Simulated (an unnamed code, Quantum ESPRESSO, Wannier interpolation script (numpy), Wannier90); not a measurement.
# Do two codes agree on the Hall response of TlBiSe2?, part 2 of 2

Aim: run one cell of TlBiSe2 through two programs and see how far the Hall conductivities agree.

unnamed code, and Quantum ESPRESSO with Wannier90; PBE, plane waves, spinors with spin–orbit coupling; Wannier interpolation.

So far. Step 4 (Berry-phase sums): On the meshes from coarse to fine the spin Hall component z:xy at 300 K reads 86, 87 and 87 (hbar/e) S/cm. The last step changes it by under 1 %, so at the Fermi energy the sum has settled for this model. Step 5 (The state with spin–orbit coupling, Quantum ESPRESSO): The run, held to time reversal, converged; its Fermi energy lies at 8.49 eV on this program's zero.

### Step 9. Berry-phase sums

Level of this step: Wannier interpolation of PBE plane-wave DFT on spinors with spin-orbit coupling, PseudoDojo norm-conserving fully relativistic potentials; rigid bands, intrinsic parts (Wannier interpolation script (numpy)).

The same sums are made on Wannier90's model.

A script takes Wannier90's subspace and gauge as they are, with no iterations of its own, and reads the exact spin matrices. Pairs of states closer than 0.02 eV are damped in the spin and orbital sums (the key broadening serves the optics alone). Meshes are rounded to multiples of the Wannier mesh, and the results are averaged over the point group, which imposes its zeros and equalities. 

The input, berry.in:

```
seed = w
model = wannier90
reduce_mesh = true
fermi_energy = 8.47991
temperature = 300
threads = 4
meshes = 15 15 15  33 33 33  48 48 48
outer_window = -16.11 21.61
frozen_window = -16.11 10.59
broadening = 0.2
```

Launch:

```sh
> python berry.py berry.in
```

What it wrote:

```text
Wannier interpolation of Berry-phase quantities

 bands 80, functions 52, k-points 27 (3 3 3), neighbours 8
 states in the outer window: 68 to 78; frozen: 42 to 44
 subspace: Omega_I = 46.7192 A^2 [...]; least singular value of the projections 6.00e-01; [...]; share on the trial orbitals 0.9762
 total spread 73.3091 A^2
   n      centre (A)                     spread (A^2)
   1    0.0000    0.0000   11.3775     1.7991
   2    0.0000    0.0000   11.3775     1.7991
   3    0.0000    0.0000   11.3775     2.9362
   4    0.0000    0.0000   11.3775     2.9362
   5    0.0000    0.0000   11.3775     2.7839
   6    0.0000    0.0000   11.3775     2.7839
[...]
sums are averaged over 24 operations of the point group (12 with time reversal)
 model ready after 1 s

 anomalous Hall conductivity at the Fermi level (S/cm)
   mesh            T = 0: yz          zx          xy    |  T: yz          zx          xy       seconds   points summed
   15   15   15          0.0         0.0         0.0  |         0.0         0.0         0.0       4.8      3375
   33   33   33          0.0         0.0         0.0  |         0.0         0.0         0.0       5.3      3942
   48   48   48          0.0         0.0         0.0  |         0.0         0.0         0.0      14.8     11259
 mesh 15 15 15: spin Hall z:xy x:yz y:zx     160.7     161.2     182.2; orbital     -16.4    -126.4     133.3; Nernst   0.000   0.000   0.000
 mesh 33 33 33: spin Hall z:xy x:yz y:zx     149.6     154.3     172.3; orbital     -12.7    -125.5     140.5; Nernst   0.000   0.000   0.000
 mesh 48 48 48: spin Hall z:xy x:yz y:zx     149.2     155.2     172.6; orbital     -12.8    -126.0     140.8; Nernst   0.000   0.000   0.000
 largest part removed by the averaging on the shifted mesh 15 15 15 (noise of model and mesh): ahc 0, shc 9, ohc 6

 at the Fermi level, T = 300 K: states below 40.001, density of states 0.021 /eV a cell
[...]
plasma energies xx yy zz (eV):    0.241    0.241    0.268
[...]
spin Hall conductivity ((hbar/e) S/cm); rows current, columns field
   x        11.2        0.0        0.0
             0.0      -11.2      155.2
             0.0     -172.6        0.0
   y         0.0      -11.2     -155.2
           -11.2        0.0        0.0
           172.6        0.0        0.0
   z         0.0      149.2        0.0
          -149.2        0.0        0.0
             0.0        0.0        0.0
 orbital (atom-centred) Hall conductivity ((hbar/e) S/cm); rows current, columns field
   x       -38.6        0.0        0.0
             0.0       38.6     -126.0
             0.0     -140.8        0.0
   y         0.0       38.6      126.0
            38.6        0.0        0.0
           140.8        0.0        0.0
   z         0.0      -12.8        0.0
            12.8        0.0        0.0
             0.0        0.0        0.0
[...]
done after 25 s
```

It took 26 s on 4 threads of Intel Xeon 6975P-C (Granite Rapids), shared host; peak memory 0.38 GiB; 97 s of CPU time.

The model follows the run's bands within 1.61 eV of the Fermi energy to 24 meV r.m.s. and 129 meV at worst, inside the 50 and 400 meV that were set as limits.

On the meshes from coarse to fine the spin Hall component z:xy at 300 K reads 161, 150 and 149 (hbar/e) S/cm. The last step changes it by under 1 %, so at the Fermi energy the sum has settled for this model.

### Step 10. The two chains compared

Potentials: PAW in the unnamed code, norm-conserving in Quantum ESPRESSO. Cutoffs 420 and 884.4 eV, self-consistent meshes 5×5×5 and 5×5×5, smearing 0.05 and 0.136 eV.

| quantity | unnamed code | Quantum ESPRESSO |
| --- | --- | --- |
| spin Hall conductivity ((hbar/e) S/cm) | 87 | 149 |
| miss along the path near the Fermi energy, r.m.s. (eV) | 0.01929 | 0.0245 |

The runs together, line z:xy. The spin Hall conductivity, z:xy by shift of the Fermi energy, zero at the neutral filling; values in (hbar/e) S/cm:

| shift of the Fermi energy (eV) | unnamed code | Quantum ESPRESSO |
| --- | --- | --- |
| -1.50 | 907 | 899 |
| -1.40 | 990 | 999 |
| -1.35 | 1053 | 1060 |
| -1.25 | 1206 | 1206 |
| -1.20 | 1089 | 1103 |
| -1.10 | 692 | 714 |
| -1.00 | 601 | 655 |
| -0.95 | 622 | 685 |
| -0.85 | 687 | 727 |
| -0.75 | 648 | 695 |
| -0.70 | 533 | 548 |
| -0.60 | 254 | 272 |
| -0.55 | 186 | 209 |
| -0.45 | 127 | 154 |
| -0.35 | 108 | 127 |
| -0.30 | 99.9 | 123 |
| -0.20 | 77.6 | 135 |
| -0.10 | 74.2 | 158 |
| -0.05 | 82.9 | 159 |
| 0.00 | 87.2 | 149 |
| 0.05 | 89.4 | 136 |
| 0.10 | 88.4 | 124 |
| 0.20 | 79.1 | 107 |
| 0.30 | 75.1 | 101 |
| 0.35 | 75 | 102 |
| 0.45 | 79.9 | 108 |
| 0.55 | 90.6 | 119 |
| 0.60 | 97.7 | 124 |
| 0.70 | 108 | 130 |
| 0.75 | 110 | 134 |
| 0.85 | 115 | 145 |
| 0.95 | 113 | 156 |
| 1.00 | 107 | 159 |
| 1.10 | 82 | 162 |
| 1.20 | 74.6 | 162 |
| 1.25 | 84.6 | 161 |
| 1.35 | 108 | 154 |
| 1.40 | 96 | 148 |
| 1.50 | 79 | 132 |

### Step 11. By hand

The volume an atom is 30.12 Å³, and its cube root, d = 3.11 Å, serves as a length scale. One conductance quantum over that length gives (e²/h)/d = 3.874×10⁻⁵ S / 3.11×10⁻⁸ cm = 1246 S/cm. The computed 149 (ħ/e) × S/cm is 0.12 of that.

### Step 12. What came out

```
spin Hall conductivity, unnamed          : 87 (hbar/e) S/cm
spin Hall conductivity, Quantum ESPRESSO : 149 (hbar/e) S/cm
```

In words: The spin Hall conductivities, 87 and 149, differ by 42 % of the larger, more than the last mesh step of either sum. The cause can lie in the models or in the self-consistent states themselves; these runs don't tell which. Both models are summed by one script on like meshes, so this tests the states and the Wannier functions, not the sum. The spin operators differ too: projected for the unnamed code, exact for Quantum ESPRESSO. postw90, at 0 K, on coarse meshes and at the typed Fermi energy, gives a spin Hall component z:xy of 116 on 15×15×15; sums at 0 K on such meshes scatter, so these are rough checks. The orbital Hall values in the logs, -190 and -13, use the same shells but different trial orbitals. Only the intrinsic part is computed; wherever there are carriers, scattering adds side-jump and skew parts of either sign. The cell comes from a database of computed structures and need not be a phase that has been made.

[Logs and program files are shortened in this print: banners, set-up blocks, solver, clock and traceback lines can be left out without a mark of their own.]

[Logs are printed without paths, hosts, clocks, repeated set-up lines and the standing remarks that a program may print on its own settings, such as how far it seeks lower states.]

[Hosts, paths, dates, database ids (printed as entryN), source tags and the programs' standing remarks are cut or masked in the printed files.]

[Where a cell is said to come from a database of computed structures, the database is the Materials Project.]

[Lattice constants of own cells that a recipe calls measured were typed without a cited source.]

[This study's Quantum ESPRESSO runs used version 7.5.]
